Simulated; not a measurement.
Records of electronic-structure calculations.

**TaAs (I4_1md): phonon-mediated transition temperature**

Symmetry: I4_1md, No. 109, tetragonal system. The conventional cell has a = 3.462 Å, b = 3.462 Å, c = 11.741 Å, α = 90.00°, β = 90.00°, γ = 90.00°. Nearest to Ta lie 6 As at 2.62 to 2.63 Å. Nearest to As lie 6 Ta at 2.62 to 2.63 Å. Farther neighbours are not listed.

| Item | Value |
| --- | --- |
| method | DFT PBE, scalar-relativistic, plane waves, PAW; PAW set soft_1 |
| program | unnamed code |
| settings of one run | cutoff 420 eV, 9×9×9 k-mesh, Methfessel-Paxton occupations, smearing width 0.2 eV, 16×16×16 scattering mesh, 3×3×3 q-mesh, PAW set soft 1 |
| cost | 7 runs, 51 min in all on 4 threads of Intel Xeon Platinum 8488C (Sapphire Rapids), shared host (the runs of this entry) |
| notes | The program’s warnings: phonon interpolation lacks dipole term and phonon interpolation lacks quadrupole term. The crystal may be a metal at this level alone. The resistivity is not converged: the component that moves most changes by 11 % between the two finest meshes at 300 K. No spin–orbit coupling, which matters for Ta. By the run’s own test λ is not converged in the fine mesh: it moves by 121 % between the two finest. The run’s transport test calls it not converged in the mesh; ρ(300 K) moves by 11 % in the component that moves most. These meshes are coarse. μ* is a typed number, phonons are harmonic, and spin fluctuations are left out; with λ this near or under μ*(1 + 0.62 λ), the formulas give Tc only to its order of magnitude, or none. |
| meshes | q 3×3×3, k 9×9×9, scattering 16×16×16 |
| coupling constant λ | 0.0294 |
| log mean phonon energy ħω_log | 17.7 meV |

In the last run (PBE, q 3×3×3, k 9×9×9, scattering 16×16×16), with λ = 0.029 and ħω_log = 17.7 meV, Tc at μ* = 0.13 is under 1 mK by the formulas. In that run Allen and Dynes's formula gives no transition above 0.05 K at μ* = 0.10 or more.

[Hosts, paths, dates, database ids (printed as entryN), source tags and the programs' standing remarks are cut or masked in the printed files.]
